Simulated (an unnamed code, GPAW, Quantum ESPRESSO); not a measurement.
# Bands by layer and vacuum level of monolayer T-TaSe2, part 3 of 8

Aim: the bands that angle-resolved photoemission would see on monolayer T-TaSe2, and the vacuum level. The plain 1×1 cell leaves out the charge-density wave that the real sheet forms. Spin–orbit coupling is left out of the bands unless a step names it.

unnamed code, Quantum ESPRESSO 7.5 and GPAW 26.7.0; DFT, LDA, plane-wave PAW, default files, scalar-relativistic (the session's first sound run).

So far, work function, upper face (eV): step 3 (relaxation) 4.92.

## (4) Layer-resolved bands, DOS and potential (continued)

From the Fermi level. The planar mean, electrostatic potential by z:

z (Å), planar mean, electrostatic potential (eV) and a bar from the least value:
```
      0.0        4.9 ##############################
      0.5        4.9 ##############################
      1.0        4.9 ##############################
      1.5        4.9 ##############################
      2.0        4.9 ##############################
      2.5        4.9 ##############################
      3.0        4.9 ##############################
      3.5        4.9 ##############################
      4.0        4.9 ##############################
      4.5        4.9 ##############################
      5.0        4.9 ##############################
      5.5        4.8 ##############################
      6.0        4.3 #############################
      6.5        1.9 ##########################
      7.0       -3.4 ##################
      7.5       -4.8 ################
      8.0       -5.7 ##############
      8.5       -8.3 ###########
      9.0      -15.6 
      9.5      -12.5 #####
     10.0       -6.4 #############
     10.5       -5.2 ###############
     11.0       -4.3 #################
     11.5       -1.2 #####################
     12.0        3.5 ############################
     12.5        4.6 ##############################
     13.0        4.9 ##############################
     13.5        4.9 ##############################
     14.0        4.9 ##############################
     14.5        4.9 ##############################
     15.0        4.9 ##############################
     15.5        4.9 ##############################
     16.0        4.9 ##############################
     16.5        4.9 ##############################
     17.0        4.9 ##############################
     17.5        4.9 ##############################
     18.0        4.9 ##############################
```

Shapes are the site's partial DOS without matrix elements, which overweights lines from ligand s bands. Table of intensity by emission energy less the core level's binding energy, zero at the Fermi level; read off at these points; values in % of the unpolarised maximum:

```csv
emission energy less the core level's binding energy (eV),Se K-beta valence,"Se K-beta valence, E along x","Se K-beta valence, E along y","Se K-beta valence, E along z",Se L3-N1,Ta L-beta5
-16.50,2.04,2.03,2.03,2.04,9.84,9.71
-16.00,2.30,2.30,2.30,2.29,14.1,11.0
-15.50,2.62,2.63,2.63,2.59,21.5,12.6
-15.00,3.01,3.04,3.04,2.95,33.8,14.3
-14.50,3.46,3.51,3.51,3.35,52.6,16.1
-14.00,3.91,3.99,3.99,3.76,77.1,17.8
-13.50,4.28,4.36,4.36,4.13,97.3,19.2
-13.00,4.54,4.59,4.59,4.42,95.3,20.0
-12.50,4.72,4.75,4.75,4.65,70.7,20.4
-12.00,4.95,4.97,4.97,4.91,43.6,20.5
-11.50,5.32,5.33,5.33,5.29,26.0,20.6
-11.00,5.89,5.90,5.90,5.85,16.6,21.0
-10.50,6.68,6.72,6.72,6.61,11.4,21.8
-10.00,7.77,7.83,7.83,7.64,8.31,23.2
-9.50,9.23,9.34,9.34,9.01,6.40,25.4
-9.00,11.2,11.4,11.4,10.9,5.15,28.3
-8.50,14.0,14.4,14.4,13.4,4.33,32.2
-8.00,18.1,18.6,18.6,17.0,3.83,37.2
-7.50,23.9,24.7,24.7,22.2,3.67,43.3
-7.00,32.1,33.3,33.3,29.7,3.97,50.6
-6.50,42.9,44.2,44.2,40.1,4.88,58.8
-6.00,55.5,56.7,56.7,53.1,6.19,67.7
-5.50,68.7,69.2,69.2,67.7,7.15,76.6
-5.00,80.6,79.4,79.4,82.8,7.33,84.9
-4.50,89.6,85.8,85.8,97.0,7.40,92.0
-4.00,95.9,89.9,89.9,108,7.87,97.1
-3.50,99.5,92.9,92.9,113,7.88,99.7
-3.28,100.0,93.4,93.4,113,7.60,100.0
-3.18,99.9,93.5,93.5,113,7.43,100.0
-3.00,99.4,93.0,93.0,112,7.08,99.6
-2.50,94.2,88.5,88.5,106,6.03,97.0
-2.00,83.9,79.7,79.7,92.3,4.77,92.5
-1.50,70.6,68.4,68.4,74.6,3.42,86.7
-1.00,56.9,56.4,56.4,57.7,2.49,79.9
-0.50,44.6,44.5,44.5,44.2,1.90,72.3
0.00,34.0,33.7,33.7,33.7,1.43,64.0
0.50,25.3,24.9,24.9,25.4,1.06,55.3
1.00,18.8,18.5,18.5,19.1,0.842,47.0
```

Sums over each group's atoms; left-over states aren't shared out by site. Site centres, by row:

```csv
group,element,shell,occupied states,centre of occupied part (eV),centre up to the window's top (eV)
layer 1,Se,4s,1.804,-12.47,-11.64
layer 1,Se,4p,4.253,-3.573,-2.058
layer 2,Ta,6s,0.6015,-9.153,-3.539
layer 2,Ta,5d,4.013,-3.983,-0.2309
layer 3,Se,4s,1.804,-12.47,-11.64
layer 3,Se,4p,4.253,-3.573,-2.058
```

Window up to 5.4 eV. Shell moments, by row:

```csv
element,shell,occupied states an atom,centre of occupied part (eV),rms width of occupied part (eV),centre up to the window's top (eV),rms width up to the window's top (eV)
Se,4s,1.804,-12.47,2.848,-11.64,4.558
Se,4p,4.253,-3.573,1.815,-2.058,3.233
Ta,6s,0.6015,-9.153,4.555,-3.539,7.461
Ta,6p*,0.2732,-4.333,3.493,3.332,3.43
Ta,5d,4.013,-3.983,3.307,-0.2309,4.051
```

Shapes are the site's partial DOS without matrix elements, which overweights lines from ligand s bands. Emission peaks, by row:

```csv
line,energy (eV),height (%)
Se K-beta valence,-3.25,100
"Se K-beta valence, E along x",-3.2,93.48
"Se K-beta valence, E along y",-3.2,93.48
"Se K-beta valence, E along z",-3.3,113
Se L3-N1,-13.3,100
Ta L-beta5,-3.25,100
```

The spectra weight each projected shell by its atomic cross section (Dirac–Hartree–Slater) and angular factor, for unpolarised light with the analyser at 60° from the beam. Broadening, on top of any smearing of the DOS itself: a Gaussian of 0.3 eV and a Lorentzian of 0.2 eV plus 0.05 times the binding energy (full widths), Fermi edge at 300 K. Each atom is damped by exp[−depth/(λ cos θ)], θ = 0° from the normal, λ from the universal curve. The files freeze Ta 4f, so the spectra stop above those lines. Curves are cut 10 eV under the photon energy, above any shell that the free atom's threshold puts out of reach, or at the lower edge of the window: 11.2 eV at 21.2 eV, 16.8 eV at 40.8 eV, 16.8 eV at 1486.7 eV and 16.8 eV at 5414.7 eV. A star in tables and legends marks shells that hold the states left over by the projection (1.0 % of the filled ones), a stand-in for orbitals that the files don't project on. Dipole terms alone, which is rough above 3 keV; no background, satellites or final-state effects.

Share of each shell in the spectrum's area (%), by photon energy:

```csv
shell,21.2 eV,40.8 eV,1486.7 eV,5414.7 eV
Se 4s,0.0,4.2,26.7,41.0
Se 4p,49.8,18.6,39.6,28.2
Ta 6s,0.0,0.1,0.9,2.0
Ta 5d,50.0,77.0,32.6,28.5
```

Regions along c: top from 10.4 to 14.8 Å, middle from 8.5 to 9.7 Å.

States with weight above 0.08 nearest the zero at K of the zone, within the window kept, -6.7 to 4.0 eV (levels that the program groups as degenerate share a row):

```csv
E (eV),"weight, total","weight, top","weight, middle",spin
-5.08,2.00,0.53,0.33,down
-5.08,2.00,0.53,0.33,up
-3.44,1.00,0.39,0.04,down
-3.44,1.00,0.39,0.04,up
-3.37,2.00,0.49,0.60,down
-3.37,2.00,0.49,0.60,up
1.54,2.00,0.33,0.99,down
1.54,2.00,0.33,0.99,up
1.79,1.00,0.04,0.63,down
1.79,1.00,0.04,0.63,up
```

States with weight above 0.08 nearest the zero at Γ of the zone, within the window kept, -6.7 to 4.0 eV (levels that the program groups as degenerate share a row):

```csv
E (eV),"weight, total","weight, top","weight, middle",spin
-2.93,2.00,0.29,0.86,down
-2.93,2.00,0.29,0.86,up
-2.64,1.00,0.31,0.10,down
-2.64,1.00,0.31,0.10,up
-0.03,1.00,0.20,0.28,down
-0.03,1.00,0.20,0.28,up
0.32,2.00,0.74,0.06,down
0.32,2.00,0.74,0.06,up
0.36,2.00,0.12,1.10,down
0.36,2.00,0.12,1.10,up
```

States with weight above 0.08 nearest the zero at M of the zone, within the window kept, -6.7 to 4.0 eV (levels that the program groups as degenerate share a row):

```csv
E (eV),"weight, total","weight, top","weight, middle",spin
-2.57,1.00,0.28,0.20,down
-2.57,1.00,0.28,0.20,up
-1.25,1.00,0.17,0.35,down
-1.25,1.00,0.17,0.35,up
-1.21,1.00,0.35,0.07,down
-1.21,1.00,0.35,0.07,up
2.71,1.00,0.01,0.85,down
2.71,1.00,0.01,0.85,up
3.18,1.00,0.11,0.52,down
3.18,1.00,0.11,0.52,up
```

The largest force component on a free atom is 0.108 eV/Å. The relaxation held a dispersion term that this run leaves out, so the two needn't agree; the term doesn't enter the levels. The starting moments died away, so the state found is non-magnetic. At the Fermi level the DOS is 1.56 states/eV a cell, and on the broadened curves Ta 5d holds 69 % of the total there.

Measured cost: 3.2 s on 4 threads of AMD EPYC 9R45 (Zen 5), shared host (unnamed code, SCF, states at listed k-points, fields at the nuclei and DOS, LDA, spin-polarised, TaSe2, 3 atoms, k-mesh 12×12×1, cutoff 420 eV).

(Continued in part 4 of 8.)

[Logs are printed without paths, hosts, clocks, repeated set-up lines and the standing remarks that a program may print on its own settings, such as how far it seeks lower states.]

[Hosts, paths, dates, database ids (printed as entryN), source tags and the programs' standing remarks are cut or masked in the printed files.]

[Maps of the electrostatic potential energy from the unnamed code leave out the sawtooth potential of an applied field or a dipole correction, so their vacuum need not be flat; work functions include it.]
